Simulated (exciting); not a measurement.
# Core excitons at the Sr L₃ edge of SrHfO3, part 2 of 3

How far do the exchange and direct terms reshape the Sr L₃ edge of SrHfO3?

exciting sodium; X-ray absorption, core-level Bethe-Salpeter equation, exchange and statically screened direct term, Tamm-Dancoff, all-electron LAPW+lo LDA.

So far. Step 3 (A richer basis for the empty states): Against the first ground state the total energy moves by -7 meV an atom and the gap by 0.00 eV.

### Step 4. Screening, kernels and BSE for Sr atom 2

The absorber has 4 O at 2.82 Å, 4 O at 2.93 Å and 4 O at 3.05 Å (distorted cuboctahedral, site symmetry 4mm).

Contents of input.xml:

```
<input>
  <title>SrHfO3</title>
  <structure speciespath="." autormt="false" epslat="1.0e-5">
    <crystal>
      <basevect>7.8198926824 0.0000000000 0.0000000000</basevect>
      <basevect>0.0000000000 7.8198926824 0.0000000000</basevect>
      <basevect>0.0000000000 0.0000000000 7.8361953497</basevect>
    </crystal>
    <species speciesfile="Hf.xml" rmt="2.173">
      <atom coord="0.0000000000 0.0000000000 0.9928190000"/>
    </species>
    <species speciesfile="Sr.xml" rmt="2.390">
      <atom coord="0.5000000000 0.5000000000 0.5148160000"/>
    </species>
    <species speciesfile="O.xml" rmt="1.575">
      <atom coord="0.0000000000 0.0000000000 0.4859320000"/>
      <atom coord="0.0000000000 0.5000000000 0.9752170000"/>
      <atom coord="0.5000000000 0.0000000000 0.9752170000"/>
    </species>
  </structure>
  <groundstate do="skip" xctype="LDA_PW" ngridk="4 4 4" rgkmax="7" gmaxvr="14" nempty="8" swidth="0.001" maxscl="100" epsengy="1e-5"/>
  <xs xstype="BSE" ngridk="3 3 3" ngridq="3 3 3" vkloff="0.097 0.273 0.493" rgkmax="7" nempty="40" gqmax="3" lmaxapwwf="5" lmaxemat="3" broad="0.02536" tevout="true">
    <energywindow intv="68.993 70.610" points="439"/>
    <screening screentype="full" nempty="61"/>
    <BSE xas="true" xasspecies="2" xasatom="1" xasedge="L3" bsetype="singlet" nstlxas="1 36"/>
    <qpointset>
      <qpoint>0 0 0</qpoint>
    </qpointset>
    <plan>
      <doonly task="xsgeneigvec"/>
      <doonly task="writepmatxs"/>
      <doonly task="scrgeneigvec"/>
      <doonly task="scrwritepmat"/>
      <doonly task="screen"/>
      <doonly task="scrcoulint"/>
    </plan>
  </xs>
</input>
```

Contents of input.xml for the exchange start (cutoff and plan only):

```
  gqmax="2"
  <plan>
    <doonly task="exccoulint"/>
  </plan>
```

Contents of input.xml for the last start (plan only):

```
  <plan>
    <doonly task="bse"/>
  </plan>
```

Launch:

```console
$ OMP_NUM_THREADS=1 mpirun -n 4 exciting
$ OMP_NUM_THREADS=1 mpirun -n 4 exciting
$ OMP_NUM_THREADS=4 exciting
```

Numbers of over 12 decimals in the logs are rounded to 6 here.

What it wrote:

```text
| EXCITING SODIUM started for task xsgeneigvec ( 301)                          =
One-shot GS runs for BSE calculations
One-shot GS runs for k+qmt/2 grids
Info(xsgeneigvec): Generating eigenvectors for Q-point      1
Info(xsgeneigvec): Generation of eigenvectors finished
| EXCITING SODIUM started for task writepmatxs ( 320)                          =
Info(writepmatxs): Momentum matrix elements finished
| EXCITING SODIUM started for task scrgeneigvec ( 401)                         =
One-shot GS runs for BSE calculations
One-shot GS runs for k+qmt/2 grids
Info(xsgeneigvec): Generating eigenvectors for Q-point      1
Using screening GS parameters.
Info(xsgeneigvec): Generation of eigenvectors finished
| EXCITING SODIUM started for task scrwritepmat ( 420)                         =
Info(writepmatxs): Momentum matrix elements finished
Info(scrwritepmat): Momentum matrix elements for screening finished
| EXCITING SODIUM started for task screen ( 430)                               =
Info(screenlauncher): Calculating screening for unshifted q-grid.
Info(screenlauncher): Number of q points:       9
Info(screenlauncher): lowest (partially)  unoccupied state:     28
Info(screenlauncher): highest (partially) occupied state  :     27
Info(screenlauncher): number of occupied states considered:   27
Info(screenlauncher): number of unoccupied states considered:   62
Info(screenlauncher): Starting loop over q-points
Info(screenlauncher): Screening for unshifted q-grid finished
Info(screenlauncher): Screening finished
| EXCITING SODIUM started for task scrcoulint ( 440)                           =
Info(scrcoulintlauncher): Setting up screened Coulomb interaction matrix W.
Info(scrcoulintlauncher): Using momentum transfer vectors from list :   1 to  1
Info(scrcoulintlauncher): Calculating screened Coulomb interaction matrix W
Info(scrcoulintlauncher): Momentum transfer list index: iqmt=  1
Info(scrcoulintlauncher): Momentum transfer: vqmtl=   0.000   0.000   0.000
Info(scrcoulintlauncher): Calculating RR block of W
Info(scrcoulint): Inspecting occupations...
Info(setranges_modxs): Number of non-reduced k-points:       27
Info(setranges_modxs): Number of states considered:       68
Info(setranges_modxs): Number of (partially) occupied states:       28
Info(setranges_modxs): Highest (partially) occupied states:       27
Info(setranges_modxs): Number of (partially) unoccupied states:       41
Info(setranges_modxs): Lowest (partially) unoccupied states:       28
Info(scrcoulint): Selecting transitions...
Info(select_transitions): Inspecting transitions in the  band interval:
  lowest occupied state:   7
  highest occupied state:  10
  lowest unoccupied state:  28
  highest unoccupied state:  63
  Opening gap with a scissor of:      0.000/H      0.000/eV
Info(select_transitions): Number of participating transitions:    3888
Info(scrcoulint): Size of file SCCLI will be about     0.116798 GB
Info(scrcoulint): Using q-grid
Info(scrcoulint): Number of reduced q-points:      9
Info(scrcoulint): Number of non-reduced q-points:     27
Info(scrcoulint): Calculating W(G1,G2,qr) fourier coefficients
Info(scrcoulint): Calculating W matrix elements
Info(scrcoulintlauncher): Screened coulomb interaction finished for iqmt=   1
| EXCITING SODIUM started for task exccoulint ( 441)                           =
Info(exccoulintlauncher): Setting up exchange interaction matrix V.
Info(exccoulintlauncher): Using momentum transfer vectors from list :   1 to  1
Info(exccoulintlauncher):Calculating exchange interaction matrix V
Info(exccoulintlauncher): Momentum transfer list index: iqmt=  1
Info(exccoulintlauncher): Momentum transfer: vqmtl=   0.000   0.000   0.000
Info(exccoulintlauncher): Calculating RR block of V
Info(exccoulint): Inspecting occupations...
Info(setranges_modxs): Number of non-reduced k-points:       27
Info(setranges_modxs): Number of states considered:       68
Info(setranges_modxs): Number of (partially) occupied states:       28
Info(setranges_modxs): Highest (partially) occupied states:       27
Info(setranges_modxs): Number of (partially) unoccupied states:       41
Info(setranges_modxs): Lowest (partially) unoccupied states:       28
Info(exccoulint): Selecting transitions...
Info(select_transitions): Inspecting transitions in the  band interval:
  lowest occupied state:   7
  highest occupied state:  10
  lowest unoccupied state:  28
  highest unoccupied state:  63
  Opening gap with a scissor of:      0.000/H      0.000/eV
Info(select_transitions): Number of participating transitions:    3888
Info(exccoulint): Size of file EXCLI will be about     0.116798 GB
Info(exccoulint): Generating plane wave matrix elements for momentum transfer iqmt=   1
  Timing (in seconds)	   :     471.224
Info(exccoulint): Generating V matrix elements
Info(exccoulint): Zeroing Coulomb potential at G+qmt index:  1
Info(exccoulintlauncher): Exchange interaction finished for iqmt=   1
| EXCITING SODIUM started for task bse ( 445)                                  =
Info(bselauncher): Init time:    1.911655
Info(bselauncher): Setting up and diagonalizing BSE Hamiltonian.
Info(bselauncher): Using momentum transfer vectors from list :   1 to  1
Info(bselauncher): Distributing qmt-points over   1 processes.
Info(bselauncher): BSE type: singlet
Info(bselauncher): Momentum transfer list index: iqmt=  1
Info(bselauncher): Momentum transfer: vqmtl=   0.000   0.000   0.000
Info(bse): Inspecting occupations...
Info(setranges_modxs): Number of non-reduced k-points:       27
Info(setranges_modxs): Number of states considered:       68
Info(setranges_modxs): Number of (partially) occupied states:       28
Info(setranges_modxs): Highest (partially) occupied states:       27
Info(setranges_modxs): Number of (partially) unoccupied states:       41
Info(setranges_modxs): Lowest (partially) unoccupied states:       28
Info(select_transitions): Inspecting transitions in the  band interval:
  lowest occupied state:   7
  highest occupied state:  10
  lowest unoccupied state:  28
  highest unoccupied state:  63
  Opening gap with a scissor of:      0.000/H      0.000/eV
Info(select_transitions): Number of participating transitions:    3888
Info(bse): Selecting transitions...
Info(bse):bsegap (eV):  1889.720529
Info(bse): Assembling BSE matrix
  RR/RA blocks of global BSE-Hamiltonian:
  Size of the Hamiltonian:    3888
  Number of k-points:      27
  Distributing matrix to   1 processes
  Local matrix shape   3888 x  3888
Info(bse): max local RAM needed for BSE matrices ~     0.225254 GB
Info(setup_bse_block): Setting up RR part of hamiltonian
Info(setup_bse_block): Singlet spin state
Info(bse): Diagonalizing RR Hamiltonian (TDA)
Info(bse): Invoking Lapack routine ZHEEVR
      3888 eigen solutions found in the interval:
         i1=       1 i2=    3888
Info(bse): Writing excition energies and oscillator strengths to text file.
Info(makespectrum_dist): Making spectrum using formula for coupling with time reversed AR basis.
Info(makespectrum_dist): Using formalism for vanishing momentum transfer.
Info(writederived): Writing quantities derived from the macroscopic dielectric function.
Info(bselauncher): Spectrum finished for iqmt=  1
Info(bselauncher): All done for BSE type singlet
```

It took 14 min on 4 MPI ranks of Intel Xeon at 2.70GHz, shared host.

Wall time by task: xsgeneigvec 14 s, writepmatxs 10 s, scrgeneigvec 9.3 s, scrwritepmat 8 s, screen 2 min, scrcoulint 2.4 min, exccoulint 8 min, bse 68 s.

The Sr L₃ spectrum of Sr atom 2 (energy from the Kohn–Sham onset, core level to the lowest empty state found on the meshes used, 1889.40 eV; the ground-state mesh sets it, and the shifted mesh has its lowest transition 0.33 eV above it; Im ε scaled to the maximum of the singlet run; cut below the end of the band set):

| E (eV) | Im ε |
| --- | --- |
| -6.5 | 0.02 |
| -6.0 | 0.03 |
| -5.5 | 0.03 |
| -5.0 | 0.04 |
| -4.5 | 0.05 |
| -4.0 | 0.07 |
| -3.5 | 0.11 |
| -3.0 | 0.18 |
| -2.5 | 0.32 |
| -2.0 | 0.63 |
| -1.5 | 0.99 |
| -1.0 | 0.75 |
| -0.5 | 0.42 |
| 0.0 | 0.27 |
| 0.5 | 0.19 |
| 1.0 | 0.15 |
| 1.5 | 0.12 |
| 2.0 | 0.11 |
| 2.5 | 0.10 |
| 3.0 | 0.09 |
| 3.5 | 0.08 |
| 4.0 | 0.07 |
| 4.5 | 0.06 |
| 5.0 | 0.05 |
| 5.5 | 0.04 |
| 6.0 | 0.04 |
| 6.5 | 0.04 |
| 7.0 | 0.04 |
| 7.5 | 0.05 |
| 8.0 | 0.05 |
| 8.5 | 0.05 |
| 9.0 | 0.06 |
| 9.5 | 0.07 |
| 10.0 | 0.08 |
| 10.5 | 0.09 |
| 11.0 | 0.10 |
| 11.5 | 0.11 |
| 12.0 | 0.10 |
| 12.5 | 0.09 |
| 13.0 | 0.08 |
| 13.5 | 0.07 |
| 14.0 | 0.07 |
| 14.5 | 0.08 |
| 15.0 | 0.08 |
| 15.5 | 0.10 |
| 16.0 | 0.12 |
| 16.5 | 0.13 |
| 17.0 | 0.13 |
| 17.5 | 0.12 |
| 18.0 | 0.10 |
| 18.5 | 0.10 |
| 19.0 | 0.09 |
| 19.5 | 0.07 |
| 20.0 | 0.06 |
| 20.5 | 0.06 |
| 21.0 | 0.07 |
| 21.5 | 0.07 |
| 22.0 | 0.07 |
| 22.5 | 0.07 |
| 23.0 | 0.07 |

Maxima (height): -1.5 eV (1.00) and 16.8 eV (0.13).

The Hamiltonian has 3888 rows. The lowest groups of eigenvalues and the brightest ones, on the scale above (the program counts from the shifted mesh's onset, 0.33 eV higher). Core spinors bring spin-forbidden partners, so dark means forbidden by spin or by symmetry, and the shifted mesh splits states that symmetry would keep together:

| energy (eV) | states within 10 meV | relative strength |
| --- | --- | --- |
| -1.619 | 2 | 0.55 |
| -1.605 | 2 | 0.20 |
| -1.557 | 2 | 0.47 |
| -1.544 | 2 | 0.14 |
| -1.362 | 2 | 0.55 |
| -1.351 | 2 | 0.14 |
| -1.328 | 4 | 1.00 |
| -1.314 | 4 | 0.20 |

### Step 5. Independent particles

Changes to input.xml since step 4:

```diff
@@ -24,3 +24,3 @@
     <screening screentype="full" nempty="61"/>
-    <BSE xas="true" xasspecies="2" xasatom="1" xasedge="L3" bsetype="singlet" nstlxas="1 36"/>
+    <BSE xas="true" xasspecies="2" xasatom="1" xasedge="L3" bsetype="IP" nstlxas="1 36"/>
     <qpointset>
@@ -29,8 +29,3 @@
     <plan>
-      <doonly task="xsgeneigvec"/>
-      <doonly task="writepmatxs"/>
-      <doonly task="scrgeneigvec"/>
-      <doonly task="scrwritepmat"/>
-      <doonly task="screen"/>
-      <doonly task="scrcoulint"/>
+      <doonly task="bse"/>
     </plan>
```

Launch:

```console
$ OMP_NUM_THREADS=4 exciting
```

What it wrote:

```text
| EXCITING SODIUM started for task bse ( 445)                                  =
Info(bselauncher): Init time:    2.357634
Info(bselauncher): Setting up and diagonalizing BSE Hamiltonian.
Info(bselauncher): Using momentum transfer vectors from list :   1 to  1
Info(bselauncher): Distributing qmt-points over   1 processes.
Info(bselauncher): BSE type: IP
Info(bselauncher): Momentum transfer list index: iqmt=  1
Info(bselauncher): Momentum transfer: vqmtl=   0.000   0.000   0.000
Info(bse): Inspecting occupations...
Info(setranges_modxs): Number of non-reduced k-points:       27
[...]
highest unoccupied state:  63
  Opening gap with a scissor of:      0.000/H      0.000/eV
Info(select_transitions): Number of participating transitions:    3888
Info(bse): Selecting transitions...
Info(bse):bsegap (eV):  1889.720529
Info(bse): IP requested, nothing much to do
Info(bse): Writing excition energies and oscillator strengths to text file.
Info(makespectrum_dist): Making spectrum using formula for coupling with time reversed AR basis.
Info(makespectrum_dist): Using formalism for vanishing momentum transfer.
Info(writederived): Writing quantities derived from the macroscopic dielectric function.
Info(bselauncher): Spectrum finished for iqmt=  1
Info(bselauncher): All done for BSE type IP
```

It took 4.5 s on 4 threads.

Maxima (height): 4.7 eV (0.45), 12.9 eV (0.13) and 19.8 eV (0.17). Against the singlet run the r.m.s. difference is 104 %. Moving the earlier curve by +5.8 eV leaves 48 %. The highest maximum lies at 4.7 eV (0.45), against -1.5 eV (1.00).

### Step 6. Exchange alone

Changes to input.xml since step 5:

```diff
@@ -24,3 +24,3 @@
     <screening screentype="full" nempty="61"/>
-    <BSE xas="true" xasspecies="2" xasatom="1" xasedge="L3" bsetype="IP" nstlxas="1 36"/>
+    <BSE xas="true" xasspecies="2" xasatom="1" xasedge="L3" bsetype="RPA" nstlxas="1 36"/>
     <qpointset>
```

Launch:

```console
$ OMP_NUM_THREADS=4 exciting
```

What it wrote:

```text
| EXCITING SODIUM started for task bse ( 445)                                  =
Info(bselauncher): Init time:    2.105139
Info(bselauncher): Setting up and diagonalizing BSE Hamiltonian.
Info(bselauncher): Using momentum transfer vectors from list :   1 to  1
Info(bselauncher): Distributing qmt-points over   1 processes.
Info(bselauncher): BSE type: RPA
Info(bselauncher): Momentum transfer list index: iqmt=  1
Info(bselauncher): Momentum transfer: vqmtl=   0.000   0.000   0.000
Info(bse): Inspecting occupations...
Info(setranges_modxs): Number of non-reduced k-points:       27
[...]
Info(setup_bse_block): Setting up RR part of hamiltonian
Info(setup_bse_block): Using RPA approximation
Info(bse): Diagonalizing RR Hamiltonian (TDA)
Info(bse): Invoking Lapack routine ZHEEVR
      3888 eigen solutions found in the interval:
         i1=       1 i2=    3888
Info(bse): Writing excition energies and oscillator strengths to text file.
Info(makespectrum_dist): Making spectrum using formula for coupling with time reversed AR basis.
Info(makespectrum_dist): Using formalism for vanishing momentum transfer.
Info(writederived): Writing quantities derived from the macroscopic dielectric function.
Info(bselauncher): Spectrum finished for iqmt=  1
Info(bselauncher): All done for BSE type RPA
```

Elapsed: 82 s, on 4 threads.

Maxima (height): 4.7 eV (0.45), 12.9 eV (0.13) and 19.8 eV (0.17). The spectrum is that of the independent-particle run within 1 %.

### Step 7. Another input

In this try the input is made faulty on purpose, to show what that does.

Changes to input.xml since step 6:

```diff
@@ -21,6 +21,6 @@
   <groundstate do="skip" xctype="LDA_PW" ngridk="4 4 4" rgkmax="7" gmaxvr="14" nempty="8" swidth="0.001" maxscl="100" epsengy="1e-5"/>
-  <xs xstype="BSE" ngridk="3 3 3" ngridq="3 3 3" vkloff="0.097 0.273 0.493" rgkmax="7" nempty="40" gqmax="3" lmaxapwwf="5" lmaxemat="3" broad="0.02536" tevout="true">
+  <xs xstype="BSE" ngridk="3 3 3" ngridq="3 3 3" vkloff="0.097 0.273 0.493" rgkmax="7" nempty="5" gqmax="3" lmaxapwwf="5" lmaxemat="3" broad="0.02536" tevout="true">
     <energywindow intv="68.993 70.610" points="439"/>
     <screening screentype="full" nempty="61"/>
-    <BSE xas="true" xasspecies="2" xasatom="1" xasedge="L3" bsetype="RPA" nstlxas="1 36"/>
+    <BSE xas="true" xasspecies="2" xasatom="1" xasedge="L3" bsetype="singlet" nstlxas="1 1"/>
     <qpointset>
@@ -29,3 +29,4 @@
     <plan>
-      <doonly task="bse"/>
+      <doonly task="writepmatxs"/>
+      <doonly task="scrcoulint"/>
     </plan>
```

Contents of input.xml for the exchange start (cutoff and plan only):

```
  gqmax="2"
  <plan>
    <doonly task="exccoulint"/>
  </plan>
```

Contents of input.xml for the last start (plan only):

```
  <plan>
    <doonly task="bse"/>
  </plan>
```

Launch:

```console
$ OMP_NUM_THREADS=1 mpirun -n 4 exciting
$ OMP_NUM_THREADS=1 mpirun -n 4 exciting
$ OMP_NUM_THREADS=4 exciting
```

What it wrote:

```text
| EXCITING SODIUM started for task writepmatxs ( 320)                          =
Info(writepmatxs): Momentum matrix elements finished
| EXCITING SODIUM started for task scrcoulint ( 440)                           =
Info(scrcoulintlauncher): Setting up screened Coulomb interaction matrix W.
Info(scrcoulintlauncher): Using momentum transfer vectors from list :   1 to  1
Info(scrcoulintlauncher): Calculating screened Coulomb interaction matrix W
Info(scrcoulintlauncher): Momentum transfer list index: iqmt=  1
[...]
Info(setup_bse_block): Setting up RR part of hamiltonian
Info(setup_bse_block): Singlet spin state
Info(bse): Diagonalizing RR Hamiltonian (TDA)
Info(bse): Invoking Lapack routine ZHEEVR
       108 eigen solutions found in the interval:
         i1=       1 i2=     108
Info(bse): Writing excition energies and oscillator strengths to text file.
Info(makespectrum_dist): Making spectrum using formula for coupling with time reversed AR basis.
Info(makespectrum_dist): Using formalism for vanishing momentum transfer.
Info(writederived): Writing quantities derived from the macroscopic dielectric function.
Info(bselauncher): Spectrum finished for iqmt=  1
Info(bselauncher): All done for BSE type singlet
```

Elapsed: 1.9 min, on 4 MPI ranks.

The input has a fault: far too few conduction bands in the BSE. The spectrum differs from the singlet run by 99 % r.m.s. The highest maximum lies at 1.5 eV (0.02), against -1.5 eV (1.00). The first bright state moves from -1.62 to -0.40 eV. Transitions to the missing bands are absent and can't mix into the lines that are left.

| E (eV) | first run | this run |
| --- | --- | --- |
| -6.0 | 0.03 | 0.00 |
| -5.0 | 0.04 | 0.00 |
| -4.0 | 0.07 | 0.00 |
| -3.0 | 0.18 | 0.00 |
| -2.0 | 0.63 | 0.00 |
| -1.0 | 0.75 | 0.00 |
| 0.0 | 0.27 | 0.01 |
| 1.0 | 0.15 | 0.01 |
| 2.0 | 0.11 | 0.01 |
| 3.0 | 0.09 | 0.00 |
| 4.0 | 0.07 | 0.00 |
| 5.0 | 0.05 | 0.00 |
| 6.0 | 0.04 | 0.00 |
| 7.0 | 0.04 | 0.00 |
| 8.0 | 0.05 | 0.00 |
| 9.0 | 0.06 | 0.00 |
| 10.0 | 0.08 | 0.00 |
| 11.0 | 0.10 | 0.00 |
| 12.0 | 0.10 | 0.00 |
| 13.0 | 0.08 | 0.00 |
| 14.0 | 0.07 | 0.00 |
| 15.0 | 0.08 | 0.00 |
| 16.0 | 0.12 | 0.00 |
| 17.0 | 0.13 | 0.00 |
| 18.0 | 0.10 | 0.00 |
| 19.0 | 0.09 | 0.00 |
| 20.0 | 0.06 | 0.00 |
| 21.0 | 0.07 | 0.00 |
| 22.0 | 0.07 | 0.00 |
| 23.0 | 0.07 | 0.00 |

(Part 2 of 3 ends here.)

[Banner, clock and machine lines of the logs are left out without a mark of their own.]

[Logs are printed without paths, hosts, clocks, repeated set-up lines and the standing remarks that a program may print on its own settings, such as how far it seeks lower states.]

[Hosts, paths, dates, database ids (printed as entryN), source tags and the programs' standing remarks are cut or masked in the printed files.]
